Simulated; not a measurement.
# V_Mg in MgO (Fm-3m), charge +1

One charge state (+1) of a vacancy in MgO (Fm-3m), run in a cell of 54 host atoms with 1 Mg taken out.

Main program and level: unnamed code; plane-wave PAW DFT, r2SCAN; relaxation and single points of a defect supercell at fixed charge in a uniform background.

## Step 1: The structure

The cell holds 53 atoms: 26 Mg and 27 O. Cell: a = 9.059 Å, b = 9.059 Å, c = 9.059 Å, α = 60.0°, β = 60.0°, γ = 60.0°. It derives from MgO (space group Fm-3m). Nearest the centre at fractional (0.667, 0.667, 0.333): O28 at 2.14 Å, O32 at 2.14 Å, O44 at 2.14 Å, O34 at 2.14 Å, O50 at 2.14 Å, O46 at 2.14 Å, Mg9 at 3.02 Å, Mg21 at 3.02 Å. The cell carries charge +1.

As a file:

```xyz
53
Lattice="0.0000 6.4059 6.4059 6.4059 0.0000 6.4059 6.4059 6.4059 0.0000" Properties=species:S:1:pos:R:3 pbc="T T T"
Mg    0.0000    0.0000    0.0000
O     2.1353    2.1353    2.1353
Mg    2.1353    2.1353    0.0000
O     4.2706    4.2706    2.1353
Mg    4.2706    4.2706    0.0000
O     6.4059    6.4059    2.1353
Mg    2.1353    0.0000    2.1353
O     4.2706    2.1353    4.2706
Mg    4.2706    2.1353    2.1353
O     6.4059    4.2706    4.2706
Mg    6.4059    4.2706    2.1353
O     8.5412    6.4059    4.2706
Mg    4.2706    0.0000    4.2706
O     6.4059    2.1353    6.4059
Mg    6.4059    2.1353    4.2706
O     8.5412    4.2706    6.4059
Mg    8.5412    4.2706    4.2706
O    10.6765    6.4059    6.4059
Mg    0.0000    2.1353    2.1353
O     2.1353    4.2706    4.2706
Mg    2.1353    4.2706    2.1353
O     4.2706    6.4059    4.2706
Mg    4.2706    6.4059    2.1353
O     6.4059    8.5412    4.2706
Mg    2.1353    2.1353    4.2706
O     4.2706    4.2706    6.4059
Mg    4.2706    4.2706    4.2706
O     6.4059    6.4059    6.4059
Mg    6.4059    6.4059    4.2706
O     8.5412    8.5412    6.4059
Mg    4.2706    2.1353    6.4059
O     6.4059    4.2706    8.5412
Mg    6.4059    4.2706    6.4059
O     8.5412    6.4059    8.5412
Mg    8.5412    6.4059    6.4059
O    10.6765    8.5412    8.5412
Mg    0.0000    4.2706    4.2706
O     2.1353    6.4059    6.4059
Mg    2.1353    6.4059    4.2706
O     4.2706    8.5412    6.4059
Mg    4.2706    8.5412    4.2706
O     6.4059   10.6765    6.4059
Mg    2.1353    4.2706    6.4059
O     4.2706    6.4059    8.5412
Mg    4.2706    6.4059    6.4059
O     6.4059    8.5412    8.5412
Mg    6.4059    8.5412    6.4059
O     8.5412   10.6765    8.5412
Mg    4.2706    4.2706    8.5412
O     6.4059    6.4059   10.6765
O     8.5412    8.5412   10.6765
Mg    8.5412    8.5412    8.5412
O    10.6765   10.6765   10.6765
```

Screening for the image-charge correction: ε∞ = 3.24, ε0 = 10.37, from a response run on this crystal (DFPT, PBEsol) at that run's own cell.

The relaxed host is scaled by +1.5 % along all axes; the dielectric constants are those of the unstrained host.

The cell's shortest repeat is 9.1 Å.

The run is spin-polarised, with the moment locked to 1 μB.

## Step 2: Relaxation, r2SCAN

Each atom starts 0.05 Å or so off its site in a random direction: a symmetric start keeps its symmetry, and would miss off-centre moves and Jahn–Teller distortions. Forces are taken at one point at (¼, ¼, ¼). The cell holds 1 electron fewer than the neutral one, with a uniform background that keeps it neutral on the whole. The electron count is odd, so at least one spin is unpaired; this run locks the moment at 1 μB.

Input file qp1_M1.relax/input.yaml:

```yaml
crystal:
  lattice:
    - [0.0, 2.13530385, 2.13530385]
    - [2.13530385, 0.0, 2.13530385]
    - [2.13530385, 2.13530385, 0.0]
  atoms:
    - { symbol: Mg, position: [0.0, 0.0, 0.0] }
    - { symbol: O, position: [0.5, 0.5, 0.5] }
  supercell: [3, 3, 3]
  defects: [{ vacancy: 50 }]
total_charge: 1
basis:
  ecutwfc: 500
  xc_grid: 2
hamiltonian:
  xc: r2scan
  pseudopotentials: { kind: paw, paw: { folder: soft_1 } }
kpoints:
  mp_grid: { grid: [1, 1, 1], shift: [0.25, 0.25, 0.25] }
magnetization:
  spin_polarized: true
  initial_magnetization: 1
  spin_locking: { lock_magnetization: hard }
scf:
  occupations: { method: fixed }
  max_iter: 60
output:
  forces: true
  charged_corrections: { epsilon: 3.24, static_epsilon: 10.37 }
relax:
  f_tol: 0.02
  max_steps: 80
  random_displacement: { amplitude: 0.05, seed: 6304 }
checkpoint:
  write: "../qp1_M1.relax.run"
  compress: false
  write_wavefunctions: true
  write_every: 100000
```

Started as:

```sh
$ dft run input.yaml --threads 4 --pin off --max-ram 7536MiB --backend cpu --events-out ev --progress --plain --runs-dir out
```

Numbers of over 12 decimals in the logs are rounded to 6 here.

The log of the run:

```text
[... repeated set-up lines and file paths are left out, and long positions are rounded to six places ...]
Warning: This run holds its total moment fixed (magnetization.spin_locking.lock_magnetization: hard) and mixes its density by anderson or broyden (scf.mixing.algorithm, typed or taken by auto). [...]
Engine: dft, aarch64-unknown-linux-gnu
Pseudopotentials: kind: paw
Pseudopotential: Mg, paw, valence charge 10, recommended cutoff 500 eV (meta_gga), soft_1/Mg.paw
Pseudopotential: O, paw, valence charge 6, recommended cutoff 500 eV (meta_gga), soft_1/O.paw
Functional definition: r2SCAN
  parameter k0 = 0.174
  parameter k1 = 0.065
  parameter a1 = 4.9479
  exchange = r2scan_x(k0 = k0, k1 = k1, a1 = a1)
  correlation = r2scan_c
Crystal: 53 atoms, lattice volume = 525.742 Å³
Basis set: ecut = 500 eV, 13371 PW (Γ), exchange–correlation on 144×144×144 points (8 copies of the dense FFT grid, shifted against one another)
Bands: 264, of which v1, the nominal top of the filled ones, is band 211 counted from 1 (210 counted from 0)
Symmetry: 1 space group operations
k-points: 1
Non-local potential: Mg, projectors of the file, l = 0: 3, l = 1: 2, l = 2: 1
Non-local potential: O, projectors of the file, l = 0: 2, l = 1: 2, l = 2: 1
PAW form: soft (Blöchl's): semilocal exchange-correlation on the pseudo side does not see the compensation charge
PAW frozen core: Mg, regenerated for the run's functional (the file was generated under x = pbe(κ = 0.804, μ = 0.219515), c = pbe(β = 0.066725))
PAW frozen core: O, regenerated for the run's functional (the file was generated under x = pbe(κ = 0.804, μ = 0.219515), c = pbe(β = 0.066725))
PAW one-centre angular grid: Mg, 302 points (default); XC on 224 Gauss nodes
PAW one-centre angular grid: O, 302 points (default); XC on 160 Gauss nodes
Initial density: superposition of atomic densities (chi_scale 0.1, normalization cell, long waves kept (reshape's long-wave potential 0.32 eV rms))
Starting moments: Σ|m| = 1 μB on 53 of 53 sites
Initial wavefunctions: pseudopotential atomic-orbital guess
Functional: x = r2scan, c = r2scan; τ floored in thin density (d = 2e-4 eV/Å³)
SCF iter   1: F=—  HF=-65514.997638 eV  |F-HF|=—  |Δ(HF+E_count)|=         —  Δρ=5.01e-2 (↑4.25e-2 ↓5.01e-2)  dr2=3.06e1  dr2_τ=4.34e-1  dr2_m=3.57e-1  M=1.000 μB ∫|m|=1.066 μB  β_m=1.20  ethr=3.10e-3  ⟨swp⟩=5.0  Hψ=1498  notcnv=0  defer=102
preconditioner: auto → Resta (q_TF=auto, 2.629 Å⁻¹)  ε∞=3.1  [insulator: Δε(μ)=0.043 eV  Ē_g=16.384 eV  n_scr=168 (ndim 8)  ℏωp=23.6 eV  f_vac=0.002  ε∞_Penn≈3.1]
spin=Collinear: Resta preconditioning applied to the charge; magnetization (m = ρ↑ − ρ↓) channel mixes plain (no charge-response kernel on spin).
SCF iter   2: F=—  HF=-65519.142075 eV  |F-HF|=—  |Δ(HF+E_count)|=    4.14e0  Δρ=3.75e-2 (↑3.68e-2 ↓3.75e-2)  dr2=2.50e1  dr2_τ=3.01e-1  dr2_m=7.04e-2  M=1.000 μB ∫|m|=1.211 μB  β_m=1.20  ethr=3.10e-3  ⟨swp⟩=3.0  Hψ=989  notcnv=0  defer=103  κ⁻¹=1.0e0(r=1)
SCF iter   3: F=—  HF=-65519.710477 eV  |F-HF|=—  |Δ(HF+E_count)|=   5.68e-1  Δρ=2.92e-2 (↑2.92e-2 ↓2.84e-2)  dr2=1.31e1  dr2_τ=1.57e-1  dr2_m=3.25e-1  M=1.000 μB ∫|m|=2.146 μB  β_m=1.20  ethr=3.10e-3  ⟨swp⟩=2.0  Hψ=568  notcnv=0  defer=103  κ⁻¹=1.2e-1(r=2)
SCF iter   4: F=—  HF=-65521.486103 eV  |F-HF|=—  |Δ(HF+E_count)|=    1.78e0  Δρ=2.48e-2 (↑2.48e-2 ↓2.38e-2)  dr2=1.01e1  dr2_τ=1.79e-1  dr2_m=5.36e-1  M=1.000 μB ∫|m|=2.778 μB  β_m=1.20  ethr=3.10e-3  ⟨swp⟩=2.0  Hψ=620  notcnv=0  defer=103  κ⁻¹=9.1e-2(r=3)
SCF iter   5: F=—  HF=-65522.497865 eV  |F-HF|=—  |Δ(HF+E_count)|=    1.01e0  Δρ=1.62e-2 (↑1.60e-2 ↓1.62e-2)  dr2=5.71e0  dr2_τ=6.10e-2  dr2_m=1.32e-1  M=1.000 μB ∫|m|=3.133 μB  β_m=1.20  ethr=2.40e-3  ⟨swp⟩=2.0  Hψ=729  notcnv=0  defer=103  κ⁻¹=1.4e-2(r=4)
SCF iter   6: F=—  HF=-65522.878145 eV  |F-HF|=—  |Δ(HF+E_count)|=   3.80e-1  Δρ=8.87e-3 (↑8.87e-3 ↓8.77e-3)  dr2=1.52e0  dr2_τ=1.91e-2  dr2_m=4.82e-2  M=1.000 μB ∫|m|=3.059 μB  β_m=1.20  ethr=1.36e-3  ⟨swp⟩=2.0  Hψ=645  notcnv=0  defer=103  κ⁻¹=6.8e-3(r=5)
SCF iter   7: F=—  HF=-65523.070855 eV  |F-HF|=—  |Δ(HF+E_count)|=   1.93e-1  Δρ=1.24e-2 (↑1.24e-2 ↓5.99e-3)  dr2=1.63e0  dr2_τ=2.22e-2  dr2_m=1.46e-1  M=1.000 μB ∫|m|=3.026 μB  β_m=1.20  ethr=3.61e-4  ⟨swp⟩=2.0  Hψ=644  notcnv=0  defer=103  κ⁻¹=1.8e-3(r=6)
SCF iter   8: F=—  HF=-65523.077524 eV  |F-HF|=—  |Δ(HF+E_count)|=   6.67e-3  Δρ=6.24e-3 (↑6.24e-3 ↓4.63e-3)  dr2=5.30e-1  dr2_τ=6.30e-3  dr2_m=2.37e-2  M=1.000 μB ∫|m|=3.077 μB  β_m=1.20  ethr=3.61e-4  ⟨swp⟩=2.0  Hψ=683  notcnv=0  defer=103  κ⁻¹=1.2e-3(r=7)
SCF iter   9: F=—  HF=-65523.198893 eV  |F-HF|=—  |Δ(HF+E_count)|=   1.21e-1  Δρ=2.14e-2 (↑3.14e-3 ↓2.14e-2)  dr2=3.50e0  dr2_τ=5.76e-2  dr2_m=5.57e-1  M=1.000 μB ∫|m|=3.007 μB  β_m=1.20  ethr=1.26e-4  ⟨swp⟩=2.0  Hψ=709  notcnv=0  defer=103  κ⁻¹=8.7e-4(r=8)
SCF iter  10: F=—  HF=-65523.213420 eV  |F-HF|=—  |Δ(HF+E_count)|=   1.45e-2  Δρ=2.06e-2 (↑2.91e-3 ↓2.06e-2)  dr2=3.39e0  dr2_τ=5.30e-2  dr2_m=4.89e-1  M=1.000 μB ∫|m|=3.021 μB  β_m=1.20  ethr=1.26e-4  ⟨swp⟩=2.0  Hψ=434  notcnv=0  defer=102  κ⁻¹=1.5e-4(r=8)
SCF iter  11: F=—  HF=-65523.138793 eV  |F-HF|=—  |Δ(HF+E_count)|=   7.46e-2  Δρ=9.80e-3 (↑2.42e-3 ↓9.80e-3)  dr2=7.92e-1  dr2_τ=1.12e-2  dr2_m=1.03e-1  M=1.000 μB ∫|m|=3.047 μB  β_m=1.20  ethr=1.26e-4  ⟨swp⟩=2.0  Hψ=705  notcnv=0  defer=103  κ⁻¹=2.5e-4(r=8)
SCF iter  12: F=—  HF=-65523.139676 eV  |F-HF|=—  |Δ(HF+E_count)|=   8.83e-4  Δρ=3.80e-3 (↑2.25e-3 ↓3.80e-3)  dr2=9.74e-2  dr2_τ=1.48e-3  dr2_m=1.36e-2  M=1.000 μB ∫|m|=3.073 μB  β_m=1.20  ethr=1.26e-4  ⟨swp⟩=2.0  Hψ=435  notcnv=0  defer=103  κ⁻¹=5.5e-4(r=8)
SCF iter  13: F=—  HF=-65523.173110 eV  |F-HF|=—  |Δ(HF+E_count)|=   3.34e-2  Δρ=5.90e-3 (↑2.24e-3 ↓5.90e-3)  dr2=2.88e-1  dr2_τ=4.87e-3  dr2_m=4.07e-2  M=1.000 μB ∫|m|=3.087 μB  β_m=1.20  ethr=2.31e-5  ⟨swp⟩=3.0  Hψ=755  notcnv=0  defer=103  κ⁻¹=3.5e-4(r=8)
SCF iter  14: F=—  HF=-65523.179641 eV  |F-HF|=—  |Δ(HF+E_count)|=   6.53e-3  Δρ=2.29e-3 (↑1.09e-3 ↓2.29e-3)  dr2=3.68e-2  dr2_τ=6.95e-4  dr2_m=5.53e-3  M=1.000 μB ∫|m|=3.065 μB  β_m=1.20  ethr=2.31e-5  ⟨swp⟩=2.5  Hψ=643  notcnv=0  defer=103  κ⁻¹=3.7e-4(r=8)
SCF iter  15: F=—  HF=-65523.182315 eV  |F-HF|=—  |Δ(HF+E_count)|=   2.67e-3  Δρ=3.64e-3 (↑1.16e-3 ↓3.64e-3)  dr2=9.02e-2  dr2_τ=1.55e-3  dr2_m=1.71e-2  M=1.000 μB ∫|m|=3.069 μB  β_m=1.20  ethr=8.74e-6  ⟨swp⟩=2.0  Hψ=582  notcnv=0  defer=103  κ⁻¹=2.2e-4(r=8)
SCF iter  16: F=—  HF=-65523.186993 eV  |F-HF|=—  |Δ(HF+E_count)|=   4.68e-3  Δρ=3.95e-3 (↑5.91e-4 ↓3.95e-3)  dr2=1.16e-1  dr2_τ=1.88e-3  dr2_m=1.83e-2  M=1.000 μB ∫|m|=3.077 μB  β_m=1.20  ethr=8.74e-6  ⟨swp⟩=2.0  Hψ=622  notcnv=0  defer=103  κ⁻¹=1.3e-4(r=8)
[...]
SCF iter   8: F=—  HF=-65524.625760 eV  |F-HF|=—  |Δ(HF+E_count)|=   5.71e-4  Δρ=5.10e-5 (↑5.10e-5 ↓2.92e-5)  dr2=2.37e-5  dr2_τ=3.89e-7  dr2_m=2.33e-6  M=1.000 μB ∫|m|=2.973 μB  β_m=1.20  ethr=1.43e-8  ⟨swp⟩=2.0  Hψ=688  notcnv=0  defer=97  κ⁻¹=2.3e-5(r=7)
SCF iter   9: F=—  HF=-65524.625762 eV  |F-HF|=—  |Δ(HF+E_count)|=   1.87e-6  Δρ=3.00e-5 (↑3.00e-5 ↓1.95e-5)  dr2=8.53e-6  dr2_τ=1.21e-7  dr2_m=6.47e-7  M=1.000 μB ∫|m|=2.972 μB  β_m=1.20  ethr=5.62e-9  ⟨swp⟩=2.0  Hψ=587  notcnv=0  defer=97  κ⁻¹=5.9e-6(r=8)
SCF iter  10: F=—  HF=-65524.625763 eV  |F-HF|=—  |Δ(HF+E_count)|=   9.19e-7  Δρ=1.93e-5 (↑1.93e-5 ↓1.29e-5)  dr2=3.08e-6  dr2_τ=5.09e-8  dr2_m=2.68e-7  M=1.000 μB ∫|m|=2.972 μB  β_m=1.20  ethr=2.03e-9  ⟨swp⟩=1.5  Hψ=498  notcnv=0  defer=97  κ⁻¹=1.4e-5(r=8)
SCF iter  11: F=—  HF=-65524.625763 eV  |F-HF|=—  |Δ(HF+E_count)|=   5.86e-7  Δρ=1.30e-5 (↑1.30e-5 ↓9.21e-6)  dr2=1.66e-6  dr2_τ=2.53e-8  dr2_m=1.56e-7  M=1.000 μB ∫|m|=2.972 μB  β_m=1.20  ethr=7.32e-10  ⟨swp⟩=1.5  Hψ=535  notcnv=0  defer=97  κ⁻¹=2.3e-6(r=8)
SCF iter  12: F=—  HF=-65524.625763 eV  |F-HF|=—  |Δ(HF+E_count)|=   1.39e-7  Δρ=7.62e-6 (↑4.15e-6 ↓7.62e-6)  dr2=4.45e-7  dr2_τ=1.23e-8  dr2_m=5.99e-8  M=1.000 μB ∫|m|=2.972 μB  β_m=1.20  ethr=3.94e-10  ⟨swp⟩=2.0  Hψ=643  notcnv=0  defer=97  κ⁻¹=4.5e-5(r=8)
SCF iter  13: F=—  HF=-65524.625764 eV  |F-HF|=—  |Δ(HF+E_count)|=   8.56e-8  Δρ=2.65e-6 (↑2.53e-6 ↓2.65e-6)  dr2=7.56e-8  dr2_τ=1.97e-9  dr2_m=8.01e-9  M=1.000 μB ∫|m|=2.972 μB  β_m=1.20  ethr=2.38e-11  ⟨swp⟩=2.0  Hψ=1545  notcnv=0  κ⁻¹=2.1e-5(r=8)
SCF iter  14: F=-65524.625764 eV  HF=-65524.625764 eV  |F-HF|=6.88e-9  |Δ(HF+E_count)|=   2.47e-8  Δρ=1.35e-6 (↑1.15e-6 ↓1.35e-6)  dr2=1.93e-8  dr2_τ=4.16e-10  dr2_m=8.80e-10  M=1.000 μB ∫|m|=2.972 μB  ethr=1.80e-11  ⟨swp⟩=3.0  Hψ=1167  notcnv=0
SCF 11 converged in 14 iterations: F = -65524.625764 eV  dr2 = 1.93e-8
relax step  11: F+E_penalty+E_count = -65524.62576360 eV  Δ(F+E_penalty+E_count) = -6.289e-4 eV  max|allowed force component| = 8.367e-3 eV/Å  Δτ_max = 0.0085 Å  (14 SCF iters, accepted)
NSCF: frozen V_eff on 1 k-points
the band table was solved once a step of the walk had ended and its energy, with any forces and stress, was formed, with the checks that follow a solve (2245 applications of the Hamiltonian). They found nothing against the state; [...]
iter 1 solved again at ethr=4.57e-12 eV; its pass at ethr=3.10e-3 eV (dr2=1.92e-8 eV) is discarded
SCF iter   1: F=—  HF=-65524.625764 eV  |F-HF|=—  |Δ(HF+E_count)|=         —  Δρ=1.35e-6 (↑1.15e-6 ↓1.35e-6)  dr2=1.93e-8  dr2_τ=4.16e-10  dr2_m=8.79e-10  M=1.000 μB ∫|m|=2.972 μB  β_m=1.20  ethr=4.57e-12  ⟨swp⟩=1.0  Hψ=1468  notcnv=0
SCF iter   2: F=-65524.625764 eV  HF=-65524.625764 eV  |F-HF|=7.57e-9  |Δ(HF+E_count)|=   5.09e-9  Δρ=9.10e-7 (↑9.10e-7 ↓8.11e-7)  dr2=7.61e-9  dr2_τ=2.05e-10  dr2_m=3.16e-10  M=1.000 μB ∫|m|=2.972 μB  ethr=4.57e-12  ⟨swp⟩=2.0  Hψ=957  notcnv=0
SCF 12 converged in 2 iterations: F = -65524.625764 eV  dr2 = 7.61e-9
NSCF: frozen V_eff on 1 k-points
the band table was solved once a step of the walk had ended and its energy, with any forces and stress, was formed, with the checks that follow a solve (1576 applications of the Hamiltonian). They found nothing against the state; [...]
SCF converged after 2 iterations
Stability not checked: this state was not tested for a lower state beside it, because the mixer in use, unlike msr1, does not test its closes by its own steps (another_mixer; see scf.mixing.algorithm and scf.lower_state_search)
Magnetization: 1.0000 μB (211.0000 up, 210.0000 down)
Absolute magnetization: 2.9782 μB (∫|ρ↑−ρ↓|, with the PAW one-centre terms)
Spin contamination: 0.9596 ħ² per cell (⟨S²⟩ above its minimum at these occupations)
Per-site moments (μB) at R_I (Å): [(-0.000265632, 0.830578), (0.136748, 0.881082), (-0.000491737, 0.880276), [... 50 left out ...]
Free energy (F): -65524.625764 eV
Harris-Foulkes:  -65524.625764 eV  (|F-HF|=7.57e-9)
Internal energy: -65524.625764 eV  (E = F + TS)
E sigma→0 (E₀):  -65524.625764 eV
Fermi energy:    6.823746 (↑ 6.823746, ↓ 6.706260) eV
--- Per-component energies (eV) ---
  E_band       = -8531.477607
  E_kinetic    = 6470.114307
  E_local      = -46281.991612  (includes V_loc(G=0)·N_el)
  E_nonlocal   = 6463.712882
  E_hartree    = 15534.219722
  E_xc         = -2610.519750
  E_vxc        = -3763.796880  (∫ρ·V_xc dr)
  E_paw        = -12363.789936  (= ΣΔE_a)
  E_vpaw       = -2731.284722  (= ΣTr[D̂ρ^β])
  E_aug_tail   = 0.005720  (compensation charges beyond the density's cutoff)
  E_vtau       = 243.322924  (kinetic-family band-sum trace: ∫τ·v_τ [+ j·A + Jᵃ·Aᵃ] dr)
  E_ewald      = -32734.833277
  E_core_change = -1.543820  (= ΣΔE_core)
  E_smearing   = -0.000000  (= −TS)
  E_closure    = -0.000000  (closes the sum)
  E_deformation_potential = 17.075260  (in the stress; not in F)
  Σ components = -65524.625764   (vs F -65524.625764, Δ=0.00e0)
--- Forces (eV/Å), atoms counted from 1 ---
  atom   1  Mg     0.00393020    -0.00740710     0.00858452
  atom   2  O     -0.00238376     0.00250616    -0.00550466
  [... 25 atoms left out ...]
  atom  28  O     -0.00178955     0.00142694    -0.00322824
  [... 3 atoms left out ...]
  atom  32  O      0.00112753     0.00029220    -0.00219875
  [... 1 atom left out ...]
  atom  34  O     -0.00255165     0.00153314    -0.00417234
  atom  35  Mg    -0.00073748     0.00339700    -0.00160590
  [... 8 atoms left out ...]
  atom  44  O     -0.00333094    -0.00014208    -0.00254358
  atom  45  Mg     0.00520312     0.00145322     0.00631453
  atom  46  O      0.00231367     0.00859266     0.00349824
  atom  47  Mg     0.00128527     0.00300249     0.00688675
  [... 2 atoms left out ...]
  atom  50  O     -0.00467374     0.00389626    -0.00046401
  [... 1 atom left out ...]
  atom  52  Mg     0.00283084     0.00070197    -0.00009217
  [... 1 atom left out ...]
  max |Σ_I F_I| component: 1.78e-2 eV/Å
--- Charged-cell corrections in eV (Makov–Payne, q = +1.000 e, ε = 10.370) ---
  F (periodic)     = -65524.625764  (uncorrected; the corrections below are reported, never added to it)
  E_corr1          = +0.248461  (monopole, q²α_M/2εL)
  F Makov-Payne    = -65524.377303  (F + E_corr1; no measured alignment; for a localised charge, not one spread in a band: unchecked)
  no potential alignment in this run, which stands beside a crystal: run the host's input off dft write-host-input, and read the two finished runs by dft place-levels (neither reads a slab, a wire or a sheet, whose cell leaves a vacuum)
--- Band table (eV) ---
  k-point 0 ↑: bands = ["-68.3059", "-68.3037", "-68.3028", "-68.2977", [... 256 left out ...] "19.9242", "19.9962", "19.9997", "20.0157"]
  k-point 0 ↓: bands = ["-68.3072", "-68.3051", "-68.3043", "-68.2979", [... 256 left out ...] "19.9390", "20.0200", "20.0367", "20.0735"]
--- Relaxed structure (11 steps of the walk, 10 accepted, 0 SCFs on fresh bases) ---
  F+E_penalty+E_count = -65524.62576360 eV   max|allowed force component| = 8.367e-3 eV/Å
  atoms:
    - { symbol: Mg, position: [0.003352, -0.000504, -4.918359001094565e-5] }
    - { symbol: O, position: [0.167598, 0.166657, 0.165670] }
    [... 25 atoms left out ...]
    - { symbol: O, position: [0.490456, 0.491172, 0.511267] }
    [... 3 atoms left out ...]
    - { symbol: O, position: [0.492081, 0.842481, 0.159017] }
    [... 1 atom left out ...]
    - { symbol: O, position: [0.489673, 0.844661, 0.510971] }
    - { symbol: Mg, position: [0.338776, 0.671039, 0.661823] }
    [... 8 atoms left out ...]
    - { symbol: O, position: [0.844330, 0.491177, 0.157500] }
    - { symbol: Mg, position: [0.667592, 0.332945, 0.334575] }
    - { symbol: O, position: [0.842005, 0.490263, 0.509084] }
    - { symbol: Mg, position: [0.666562, 0.338362, 0.662685] }
    [... 2 atoms left out ...]
    - { symbol: O, position: [0.843880, 0.844664, 0.156672] }
    [... 1 atom left out ...]
    - { symbol: Mg, position: [0.665464, 0.668209, 0.663686] }
    [... 1 atom left out ...]
```

Run time: 6.8 min. Hardware: 4 threads of Arm Neoverse V1, shared host; peak memory 2.4 GiB; 27 min of CPU time.

Step by step:

```
step  energy less that of the first step (eV)  largest force component (eV/Å)
   1                                   0.0000                          1.4254
   2                                  -1.0225                          0.6243
   3                                  -1.3976                          0.3788
   4                                  -1.3918                          0.3817
   5                                  -1.4347                          0.0330
   6                                  -1.4354                          0.0222
   7                                  -1.4357                          0.0206
   8                                  -1.4359                          0.0132
   9                                  -1.4362                          0.0238
  10                                  -1.4366                          0.0204
  11                                  -1.4373                          0.0084
```

Relaxation step 4 was tried and not accepted.

The atoms that moved most (Å, from the sites as typed, ahead of the random displacement, the mean shift of all atoms taken out):

```csv
atom,dx,dy,dz,length
O34,0.139,-0.003,0.005,0.140
O50,0.005,-0.003,0.139,0.139
O28,0.012,0.004,-0.119,0.120
O44,-0.119,0.005,0.012,0.119
O46,-0.008,0.107,-0.008,0.107
O32,0.006,-0.107,0.006,0.107
Mg39,-0.049,0.003,-0.050,0.070
Mg35,-0.006,-0.003,0.061,0.062
```

The largest force component ends at 0.0084 eV/Å, within the tolerance of 0.02 eV/Å. The energy fell by 1.44 eV, counted from the randomly displaced start.

Neighbours of the ideal centre at the end:

| atom | distance (Å) |
| --- | --- |
| O32 | 2.235 |
| O46 | 2.249 |
| O44 | 2.251 |
| O28 | 2.253 |
| O50 | 2.275 |
| O34 | 2.278 |
| Mg39 | 2.954 |
| Mg37 | 2.961 |
| Mg21 | 2.963 |
| Mg13 | 2.971 |
| Mg35 | 2.973 |
| Mg9 | 2.978 |
| Mg47 | 2.979 |
| Mg52 | 2.994 |
| Mg15 | 2.997 |
| Mg49 | 2.999 |

[end of part 1 of 2]

[Logs are printed without paths, hosts, clocks, repeated set-up lines and the standing remarks that a program may print on its own settings, such as how far it seeks lower states.]

[Hosts, paths, dates, database ids (printed as entryN), source tags and the programs' standing remarks are cut or masked in the printed files.]

[A defect's name tells the site on which it was built; relaxed atoms can leave that site.]

[For some hosts the program warned that the k-mesh of the response run may be too coarse for force constants and the static dielectric constant; such warnings are not shown here.]
